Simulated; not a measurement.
**NdMnAsO: parallel and opposed starts**

Aim: find out whether NdMnAsO carries moments, and which collinear order costs least.

Main program and level: unnamed code; PBE with U = 6 eV on Nd f; plane-wave spin-polarised DFT, collinear, default PAW files, self-consistent single point.

Experimental background.

For NdMnAsO, tetragonal ZrCuSiAs type (powder), “The Electronic and Magnetic Properties of Magnetoresistant Nd1-xSrxMnAsO Oxyarsenides” (2015, arxiv:1501.02996) quotes earlier work: moment (Mn ordered moment at low temperature) 3.6 ± 0.01 μB [literature value quoted from earlier work; exact measurement temperature not stated].

“Nd induced Mn spin-reorientation transition in NdMnAsO” (2010, arxiv:1010.6145) reports for NdMnAsO, tetragonal ZrCuSiAs type, by neutron powder diffraction, Rietveld (solid-state synthesised polycrystal, 1.6 K): moment (Nd ordered moment in ab plane) 1.94 ± 0.01 μB.

Report form: the programs' logs are mostly left out.

In doubt: warnings of the run leave room for a lower electronic state (step 2), so energies may not be the lowest and differences between runs may mislead; a part-filled 4f shell, where there is one, can sit in one of many states (steps 2, 3, 6), so energies may not be the lowest and differences between runs may mislead; couplings from runs with rigid moments are approximate, which bears on exchange couplings and what follows from them; derivatives with an open 4f shell can jump between states (in some of the runs), which bears on exchange couplings and what follows from them.

## Step 1: Set-up

Symmetry: P4/nmm, No. 129, tetragonal system. The conventional cell has a = 4.159 Å, b = 4.159 Å, c = 9.159 Å, α = 90.00°, β = 90.00°, γ = 90.00°. Nearest to Nd lie 4 O at 2.37 Å and 4 As at 3.44 Å. Mn has 4 As at 2.66 Å and 4 Mn at 2.94 Å nearest. Nearest to As lie 4 Mn at 2.66 Å and 4 Nd at 3.44 Å. Nearest to O lie 4 Nd at 2.37 Å. Farther neighbours and most contacts between anions are not listed.

## Step 2: Run 1 (ferro ++++)

The first start has every moment pointing the same way.

The input, input.yaml:

```yaml
crystal:
  lattice:
    - [4.158591, 0.0, 0.0]
    - [0.0, 4.158591, 0.0]
    - [0.0, 0.0, 9.159146]
  atoms:
    - { symbol: Nd, position: [0.0, 0.5, 0.876176], spin: 3.0 }
    - { symbol: Nd, position: [0.5, 0.0, 0.123824], spin: 3.0 }
    - { symbol: Mn, position: [0.5, 0.5, 0.5], spin: 3.5 }
    - { symbol: Mn, position: [0.0, 0.0, 0.5], spin: 3.5 }
    - { symbol: As, position: [0.0, 0.5, 0.318588] }
    - { symbol: As, position: [0.5, 0.0, 0.681412] }
    - { symbol: O, position: [0.5, 0.5, 0.0] }
    - { symbol: O, position: [0.0, 0.0, 0.0] }
magnetization:
  spin_polarized: true
kpoints:
  mp_grid: { grid: [8, 8, 4] }
hamiltonian:
  xc: pbe
  hubbard: { sites: [{ species: Nd, l: f, u_eff: 6.0 }] }
scf:
  occupations: { method: fermi_dirac, width: 0.1 }
checkpoint:
  write: ground.run
  compress: false
  write_wavefunctions: false
  write_every: 100000
```

The run is started by

```console
$ dft run input.yaml --threads 4 --pin off --max-ram 8192MiB --backend cpu --events-out ev --progress --plain --runs-dir out
```

Wall time 2.7 min (4 threads of Arm Neoverse V1, shared host); peak memory 1.9 GiB; 10 min of CPU time.

Site moment by atom:

```tsv
atom	site moment (μB)
Nd1	2.89
Nd2	2.89
Mn3	3.75
Mn4	3.75
As5	-0.05
As6	-0.05
O7	-0.02
O8	-0.02
```

The run ends ferromagnetic, with moments up to 3.75 μB.

## Step 3: Order 2, typed as antiferro q=(0,1/2,1/2) +−+−+−+−

Wavevectors q are in fractions of the reciprocal vectors of the first cell as typed.

Now an order with opposed moments, at the same cutoff and smearing.

To compare like with like, the orbital state of the lowest run so far is carried over.

The cell is doubled to 16 atoms to hold this order.

The input, input.yaml:

```yaml
crystal:
  lattice:
    - [4.158591, 0.0, 0.0]
    - [0.0, 8.317182, 0.0]
    - [0.0, 4.158591, 9.159146]
  atoms:
    - { symbol: Nd, position: [0.0, 0.811912, 0.876176], spin: 3.0 }
    - { symbol: Nd, position: [0.0, 0.311912, 0.876176], spin: -3.0 }
    - { symbol: Nd, position: [0.5, 0.938088, 0.123824], spin: 3.0 }
    - { symbol: Nd, position: [0.5, 0.438088, 0.123824], spin: -3.0 }
    - { symbol: Mn, position: [0.5, 0.0, 0.5], spin: 3.5 }
    - { symbol: Mn, position: [0.5, 0.5, 0.5], spin: -3.5 }
    - { symbol: Mn, position: [0.0, 0.75, 0.5], spin: 3.5 }
    - { symbol: Mn, position: [0.0, 0.25, 0.5], spin: -3.5 }
    - { symbol: As, position: [0.0, 0.090706, 0.318588] }
    - { symbol: As, position: [0.0, 0.590706, 0.318588] }
    - { symbol: As, position: [0.5, 0.659294, 0.681412] }
    - { symbol: As, position: [0.5, 0.159294, 0.681412] }
    - { symbol: O, position: [0.5, 0.25, 0.0] }
    - { symbol: O, position: [0.5, 0.75, 0.0] }
    - { symbol: O, position: [0.0, 0.0, 0.0] }
    - { symbol: O, position: [0.0, 0.5, 0.0] }
magnetization:
  spin_polarized: true
kpoints:
  mp_grid: { grid: [8, 5, 4] }
hamiltonian:
  xc: pbe
  hubbard:
    occupation_matrices:
      a0_more:
        matrix:
          - [0.2866, 0.0, 0.0, 0.0, 0.4363, 0.0, 0.0]
          - [0.0, 0.5613, 0.4224, 0.0, 0.0, -0.2142, -0.1188]
          - [0.0, 0.4224, 0.5613, 0.0, 0.0, 0.1188, 0.2142]
          - [0.0, 0.0, 0.0, 0.0276, 0.0, 0.0, 0.0]
          - [0.4363, 0.0, 0.0, 0.0, 0.7233, 0.0, 0.0]
          - [0.0, -0.2142, 0.1188, 0.0, 0.0, 0.4444, 0.4185]
          - [0.0, -0.1188, 0.2142, 0.0, 0.0, 0.4185, 0.4444]
      a0_less:
        matrix:
          - [0.0083, 0.0, 0.0, 0.0, -0.0004, 0.0, 0.0]
          - [0.0, 0.0067, -0.0003, 0.0, 0.0, -0.0019, 0.0001]
          - [0.0, -0.0003, 0.0067, 0.0, 0.0, -0.0001, 0.0019]
          - [0.0, 0.0, 0.0, 0.018, 0.0, 0.0, 0.0]
          - [-0.0004, 0.0, 0.0, 0.0, 0.0094, 0.0, 0.0]
          - [0.0, -0.0019, -0.0001, 0.0, 0.0, 0.0115, -0.0006]
          - [0.0, 0.0001, 0.0019, 0.0, 0.0, -0.0006, 0.0115]
      a1_more:
        matrix:
          - [0.2866, 0.0, 0.0, 0.0, 0.4363, 0.0, 0.0]
          - [0.0, 0.5613, 0.4224, 0.0, 0.0, -0.2142, -0.1188]
          - [0.0, 0.4224, 0.5613, 0.0, 0.0, 0.1188, 0.2142]
          - [0.0, 0.0, 0.0, 0.0276, 0.0, 0.0, 0.0]
          - [0.4363, 0.0, 0.0, 0.0, 0.7233, 0.0, 0.0]
          - [0.0, -0.2142, 0.1188, 0.0, 0.0, 0.4444, 0.4185]
          - [0.0, -0.1188, 0.2142, 0.0, 0.0, 0.4185, 0.4444]
      a1_less:
        matrix:
          - [0.0083, 0.0, 0.0, 0.0, -0.0004, 0.0, 0.0]
          - [0.0, 0.0067, -0.0003, 0.0, 0.0, -0.0019, 0.0001]
          - [0.0, -0.0003, 0.0067, 0.0, 0.0, -0.0001, 0.0019]
          - [0.0, 0.0, 0.0, 0.018, 0.0, 0.0, 0.0]
          - [-0.0004, 0.0, 0.0, 0.0, 0.0094, 0.0, 0.0]
          - [0.0, -0.0019, -0.0001, 0.0, 0.0, 0.0115, -0.0006]
          - [0.0, 0.0001, 0.0019, 0.0, 0.0, -0.0006, 0.0115]
    sites:
      - { site: 0, l: f, u_eff: 6.0, starting_ns: [{ spin: up, occupation_matrix: a0_more }, { spin: down, occupation_matrix: a0_less }] }
      - { site: 1, l: f, u_eff: 6.0, starting_ns: [{ spin: up, occupation_matrix: a0_less }, { spin: down, occupation_matrix: a0_more }] }
      - { site: 2, l: f, u_eff: 6.0, starting_ns: [{ spin: up, occupation_matrix: a1_more }, { spin: down, occupation_matrix: a1_less }] }
      - { site: 3, l: f, u_eff: 6.0, starting_ns: [{ spin: up, occupation_matrix: a1_less }, { spin: down, occupation_matrix: a1_more }] }
scf:
  occupations: { method: fermi_dirac, width: 0.1 }
  lower_state_search: "off"
checkpoint:
  write: ground.run
  compress: false
  write_wavefunctions: false
  write_every: 100000
```

It took 5.1 min on 4 threads; peak memory 5.3 GiB.

Site moment by atom:

```tsv
atom	site moment (μB)
Nd1	2.88
Nd2	-2.88
Nd3	2.88
Nd4	-2.88
Mn5	3.77
Mn6	-3.77
Mn7	3.77
Mn8	-3.77
As9	0.00
As10	0.00
As11	0.00
As12	0.00
O13	0.01
O14	-0.01
O15	-0.01
O16	0.01
```

The run ends antiferromagnetic, with moments up to 3.77 μB, 59.2 meV an atom below the first run in free energy.

## Step 4: Order 3, typed as antiferro q=(1/2,1/2,0) +−+−+−+−

The shells start from the occupation matrices of the lowest run so far, in the hope that the orders share one orbital state.

The cell is doubled to 16 atoms to hold this order.

This run holds the same structure in another cell (a 4.159 → 8.317 Å, b 8.317 → 5.881 Å, c 10.059 → 9.159 Å, α 65.6 → 90.0°, γ 90.0 → 45.0°).

The input, input.yaml:

```yaml
crystal:
  lattice:
    - [8.317182, 0.0, 0.0]
    - [4.158591, 4.158591, 0.0]
    - [0.0, 0.0, 9.159146]
  atoms:
    - { symbol: Nd, position: [0.75, 0.5, 0.876176], spin: 3.0 }
    - { symbol: Nd, position: [0.25, 0.5, 0.876176], spin: -3.0 }
    - { symbol: Nd, position: [0.25, 0.0, 0.123824], spin: 3.0 }
    - { symbol: Nd, position: [0.75, 0.0, 0.123824], spin: -3.0 }
    - { symbol: Mn, position: [0.0, 0.5, 0.5], spin: 3.5 }
    - { symbol: Mn, position: [0.5, 0.5, 0.5], spin: -3.5 }
    - { symbol: Mn, position: [0.0, 0.0, 0.5], spin: 3.5 }
    - { symbol: Mn, position: [0.5, 0.0, 0.5], spin: -3.5 }
    - { symbol: As, position: [0.75, 0.5, 0.318588] }
    - { symbol: As, position: [0.25, 0.5, 0.318588] }
    - { symbol: As, position: [0.25, 0.0, 0.681412] }
    - { symbol: As, position: [0.75, 0.0, 0.681412] }
    - { symbol: O, position: [0.0, 0.5, 0.0] }
    - { symbol: O, position: [0.5, 0.5, 0.0] }
    - { symbol: O, position: [0.0, 0.0, 0.0] }
    - { symbol: O, position: [0.5, 0.0, 0.0] }
magnetization:
  spin_polarized: true
kpoints:
  mp_grid: { grid: [4, 8, 4] }
hamiltonian:
  xc: pbe
  hubbard:
    occupation_matrices:
      a0_more:
        matrix:
          - [0.2887, 0.0005, 0.0022, -0.0006, 0.4394, -0.0012, -0.0013]
          - [0.0005, 0.559, 0.4234, -0.003, -0.0032, -0.2123, -0.1209]
          - [0.0022, 0.4234, 0.5628, -0.0013, 0.0017, 0.1193, 0.2122]
          - [-0.0006, -0.003, -0.0013, 0.0245, -0.0022, 0.0019, 0.0011]
          - [0.4394, -0.0032, 0.0017, -0.0022, 0.7186, 0.0006, -0.0013]
          - [-0.0012, -0.2123, 0.1193, 0.0019, 0.0006, 0.443, 0.4195]
          - [-0.0013, -0.1209, 0.2122, 0.0011, -0.0013, 0.4195, 0.4452]
      a0_less:
        matrix:
          - [0.0096, 0.0, 0.0003, -0.0005, -0.0006, 0.0, -0.0004]
          - [0.0, 0.007, -0.0003, 0.0001, 0.0001, -0.0019, 0.0002]
          - [0.0003, -0.0003, 0.007, -0.0002, 0.0, -0.0001, 0.0018]
          - [-0.0005, 0.0001, -0.0002, 0.0195, 0.0, 0.0, 0.0003]
          - [-0.0006, 0.0001, 0.0, 0.0, 0.0099, 0.0, 0.0]
          - [0.0, -0.0019, -0.0001, 0.0, 0.0, 0.0118, -0.0006]
          - [-0.0004, 0.0002, 0.0018, 0.0003, 0.0, -0.0006, 0.0119]
      a1_more:
        matrix:
          - [0.2887, 0.0005, 0.0022, -0.0006, 0.4394, -0.0012, -0.0013]
          - [0.0005, 0.559, 0.4234, -0.003, -0.0032, -0.2123, -0.1209]
          - [0.0022, 0.4234, 0.5628, -0.0013, 0.0017, 0.1193, 0.2122]
          - [-0.0006, -0.003, -0.0013, 0.0245, -0.0022, 0.0019, 0.0011]
          - [0.4394, -0.0032, 0.0017, -0.0022, 0.7186, 0.0006, -0.0013]
          - [-0.0012, -0.2123, 0.1193, 0.0019, 0.0006, 0.443, 0.4195]
          - [-0.0013, -0.1209, 0.2122, 0.0011, -0.0013, 0.4195, 0.4452]
      a1_less:
        matrix:
          - [0.0096, 0.0, 0.0003, -0.0005, -0.0006, 0.0, -0.0004]
          - [0.0, 0.007, -0.0003, 0.0001, 0.0001, -0.0019, 0.0002]
          - [0.0003, -0.0003, 0.007, -0.0002, 0.0, -0.0001, 0.0018]
          - [-0.0005, 0.0001, -0.0002, 0.0195, 0.0, 0.0, 0.0003]
          - [-0.0006, 0.0001, 0.0, 0.0, 0.0099, 0.0, 0.0]
          - [0.0, -0.0019, -0.0001, 0.0, 0.0, 0.0118, -0.0006]
          - [-0.0004, 0.0002, 0.0018, 0.0003, 0.0, -0.0006, 0.0119]
    sites:
      - { site: 0, l: f, u_eff: 6.0, starting_ns: [{ spin: up, occupation_matrix: a0_more }, { spin: down, occupation_matrix: a0_less }] }
      - { site: 1, l: f, u_eff: 6.0, starting_ns: [{ spin: up, occupation_matrix: a0_less }, { spin: down, occupation_matrix: a0_more }] }
      - { site: 2, l: f, u_eff: 6.0, starting_ns: [{ spin: up, occupation_matrix: a1_more }, { spin: down, occupation_matrix: a1_less }] }
      - { site: 3, l: f, u_eff: 6.0, starting_ns: [{ spin: up, occupation_matrix: a1_less }, { spin: down, occupation_matrix: a1_more }] }
scf:
  occupations: { method: fermi_dirac, width: 0.1 }
  lower_state_search: "off"
checkpoint:
  write: ground.run
  compress: false
  write_wavefunctions: false
  write_every: 100000
```

It took 5.6 min on 4 threads; peak memory 4.6 GiB.

Residual by cycle:

cycle, log10 residual and a bar from the least value:
```
        1        3.4 ##############################
        5        1.1 ########################
        9       -0.5 ####################
       14       -2.2 ###############
       18       -5.5 #######
       22       -5.6 #######
       26       -7.4 ##
       30       -8.1 
       34       -8.2 
       39       -6.6 ####
       43       -7.9 #
       47       -6.5 ####
```

The run was cut off at its time limit.

After 47 cycles the residual stands at 2.8e-7.

The program's message: “Error: SIGTERM received: cancelled by the caller after 47 completed SCF iterations”

## Step 5: Run 4 (antiferro q=(0,0,1/2) +−+−+−+−)

The shells start from the occupation matrices of the lowest run so far, in the hope that the orders share one orbital state.

This order needs a doubled cell of 16 atoms.

This run holds the same structure in another cell (b 8.317 → 4.159 Å, c 10.059 → 18.318 Å, α 65.6 → 90.0°).

input.yaml, the sections that differ from step 4:

```yaml
crystal:
  lattice:
    - [4.158591, 0.0, 0.0]
    - [0.0, 4.158591, 0.0]
    - [0.0, 0.0, 18.318292]
  atoms:
    - { symbol: Nd, position: [0.0, 0.5, 0.438088], spin: 3.0 }
    - { symbol: Nd, position: [0.0, 0.5, 0.938088], spin: -3.0 }
    - { symbol: Nd, position: [0.5, 0.0, 0.061912], spin: 3.0 }
    - { symbol: Nd, position: [0.5, 0.0, 0.561912], spin: -3.0 }
    - { symbol: Mn, position: [0.5, 0.5, 0.25], spin: 3.5 }
    - { symbol: Mn, position: [0.5, 0.5, 0.75], spin: -3.5 }
    - { symbol: Mn, position: [0.0, 0.0, 0.25], spin: 3.5 }
    - { symbol: Mn, position: [0.0, 0.0, 0.75], spin: -3.5 }
    - { symbol: As, position: [0.0, 0.5, 0.159294] }
    - { symbol: As, position: [0.0, 0.5, 0.659294] }
    - { symbol: As, position: [0.5, 0.0, 0.340706] }
    - { symbol: As, position: [0.5, 0.0, 0.840706] }
    - { symbol: O, position: [0.5, 0.5, 0.0] }
    - { symbol: O, position: [0.5, 0.5, 0.5] }
    - { symbol: O, position: [0.0, 0.0, 0.0] }
    - { symbol: O, position: [0.0, 0.0, 0.5] }
kpoints:
  mp_grid: { grid: [8, 8, 2] }
# magnetization, hamiltonian, scf, checkpoint: as in step 4
```

Elapsed: 5.4 min, on 4 threads; peak memory 4.9 GiB.

Residual by cycle:

cycle, log10 residual and a bar from the least value:
```
        1        3.4 ##############################
        4        1.5 ########################
        6        0.9 ######################
        9        0.0 ###################
       11       -0.7 #################
       14       -1.4 ###############
       16       -1.6 ##############
       19       -0.4 ##################
       21       -2.3 ############
       24       -4.1 #####
       26       -5.8 
       29       -5.1 ##
```

The run was cut off at its time limit.

After 29 cycles the residual stands at 7.6e-6.

The program's message: “Error: SIGTERM received: cancelled by the caller after 29 completed SCF iterations”

## Step 6: Order 5, typed as ferro ++++

A self-consistent run from these starting moments shows which magnetic state they lead to.

An open shell under U can end in several orbital states, so this order is run again from the occupation matrices of the lowest run so far.

Edit input.yaml of step 5 so:

```diff
@@ -4,20 +4,12 @@
     - [0.0, 4.158591, 0.0]
-    - [0.0, 0.0, 18.318292]
+    - [0.0, 0.0, 9.159146]
   atoms:
-    - { symbol: Nd, position: [0.0, 0.5, 0.438088], spin: 3.0 }
-    - { symbol: Nd, position: [0.0, 0.5, 0.938088], spin: -3.0 }
-    - { symbol: Nd, position: [0.5, 0.0, 0.061912], spin: 3.0 }
-    - { symbol: Nd, position: [0.5, 0.0, 0.561912], spin: -3.0 }
-    - { symbol: Mn, position: [0.5, 0.5, 0.25], spin: 3.5 }
-    - { symbol: Mn, position: [0.5, 0.5, 0.75], spin: -3.5 }
-    - { symbol: Mn, position: [0.0, 0.0, 0.25], spin: 3.5 }
-    - { symbol: Mn, position: [0.0, 0.0, 0.75], spin: -3.5 }
-    - { symbol: As, position: [0.0, 0.5, 0.159294] }
-    - { symbol: As, position: [0.0, 0.5, 0.659294] }
-    - { symbol: As, position: [0.5, 0.0, 0.340706] }
-    - { symbol: As, position: [0.5, 0.0, 0.840706] }
+    - { symbol: Nd, position: [0.0, 0.5, 0.876176], spin: 3.0 }
+    - { symbol: Nd, position: [0.5, 0.0, 0.123824], spin: 3.0 }
+    - { symbol: Mn, position: [0.5, 0.5, 0.5], spin: 3.5 }
+    - { symbol: Mn, position: [0.0, 0.0, 0.5], spin: 3.5 }
+    - { symbol: As, position: [0.0, 0.5, 0.318588] }
+    - { symbol: As, position: [0.5, 0.0, 0.681412] }
     - { symbol: O, position: [0.5, 0.5, 0.0] }
-    - { symbol: O, position: [0.5, 0.5, 0.5] }
     - { symbol: O, position: [0.0, 0.0, 0.0] }
-    - { symbol: O, position: [0.0, 0.0, 0.5] }
 magnetization:
@@ -25,3 +17,3 @@
 kpoints:
-  mp_grid: { grid: [8, 8, 2] }
+  mp_grid: { grid: [8, 8, 4] }
 hamiltonian:
@@ -68,5 +60,3 @@
       - { site: 0, l: f, u_eff: 6.0, starting_ns: [{ spin: up, occupation_matrix: a0_more }, { spin: down, occupation_matrix: a0_less }] }
-      - { site: 1, l: f, u_eff: 6.0, starting_ns: [{ spin: up, occupation_matrix: a0_less }, { spin: down, occupation_matrix: a0_more }] }
-      - { site: 2, l: f, u_eff: 6.0, starting_ns: [{ spin: up, occupation_matrix: a1_more }, { spin: down, occupation_matrix: a1_less }] }
-      - { site: 3, l: f, u_eff: 6.0, starting_ns: [{ spin: up, occupation_matrix: a1_less }, { spin: down, occupation_matrix: a1_more }] }
+      - { site: 1, l: f, u_eff: 6.0, starting_ns: [{ spin: up, occupation_matrix: a1_more }, { spin: down, occupation_matrix: a1_less }] }
 scf:
```

Wall time 2.8 min (4 threads); peak memory 2.4 GiB; 11 min of CPU time.

The run ends ferromagnetic, with moments up to 3.75 μB.

It ends on the same state as the earlier run of this order.

## Step 7: Ranking

Lowest of the starts tried; no proof of the ground state. Ranking, by row:

```tsv
typed order	final state	order kept	energy over the lowest (meV an atom)	energy (meV a magnetic atom)	largest moment (μB)	net moment (μB a cell)	atoms
antiferro q=(0,1/2,1/2) +-+-+-+-	antiferromagnetic	yes	0	0	3.773	0	16
ferro ++++	ferromagnetic	yes	59.19	118.4	3.748	14.1	8
```

## Step 8: What came out

```yaml
lowest_of_the_finished_runs: antiferromagnetic (typed antiferro q=(0,1/2,1/2) +−+−+−+−)
largest_site_moment_in_that_state: 3.77 μB
net_moment_a_cell_in_that_state: 0 μB
next_state: ferromagnetic, 118 meV a magnetic atom higher
```

What this shows: Of the runs that finished, the antiferromagnetic state from the start «antiferro q=(0,1/2,1/2) +−+−+−+−» lies lowest, with moments up to 3.77 μB, 118 meV a magnetic atom below the next, a ferromagnetic state. The moments on Nd and Mn change by no more than 1 % between the orders, so they keep their size. A coupling run on the lowest state with moments reads a negative rotation (-1502 meV a cell at q = (0.00, 0.00, -0.50) of its cell, a point of a coarse mesh), so another order, collinear or not, may lie lower; for orders in the ranking the self-consistent energies outweigh this reading. Not in the ranking, since the run did not finish: «antiferro q=(1/2,1/2,0) +−+−+−+−» and «antiferro q=(0,0,1/2) +−+−+−+−». When it was cut, «antiferro q=(1/2,1/2,0) +−+−+−+−» had a Harris–Foulkes energy 12 meV an atom below the lowest ranked state, so the ranking may miss the ground state.

**Limits.** The k meshes of the cells are not all equivalent, which blurs small differences. Only free energies at a smearing of 0.1 eV are compared; with states at the Fermi level the differences shift at zero width. Only 2 distinct collinear end states were compared; further patterns, canted and longer-period orders are not in the ranking. Computed site moments are spin alone, inside a sphere; measured ones hold the orbital part as well. The cell is a computed entry of a database, at its computed volume; whether it is the phase that this substance takes at low temperature was not checked, so the results belong to this structure alone. The program's own search for lower states was off in the run that this rests on. This state has no gap, for one spin at least. Whether the real crystal is a metal was not checked: correlation or a distortion that this level or cell lacks can open a gap in such compounds, and a U can create order in a metal. Open f shells have many stationary orbital fillings and no spin–orbit coupling acts here, so the state need not be the lowest and spin-only moments miss the orbital part.

Comparison with the measured values:

| quantity | measured | PBE with U = 6 eV on Nd f |
| --- | --- | --- |
| moment (Mn) (μB) | 3.6 | 3.77 (+4.8 %) |
| moment (Nd) (μB) | 1.94 | 2.88 (+48.6 %) |

Measured values from arxiv:1501.02996 (2015) and arxiv:1010.6145 (2010).

Verdict: The moment is off by +4.8 %. The moment is off by +48.6 %. No cell relaxation is part of this session.

[Logs and program files are shortened in this print: banners, set-up blocks, solver, clock and traceback lines can be left out without a mark of their own.]

[Logs are printed without paths, hosts, clocks, repeated set-up lines and the standing remarks that a program may print on its own settings, such as how far it seeks lower states.]

[Hosts, paths, dates, database ids (printed as entryN), source tags and the programs' standing remarks are cut or masked in the printed files.]

[Where a cell is said to come from a database of computed structures, the database is the Materials Project.]
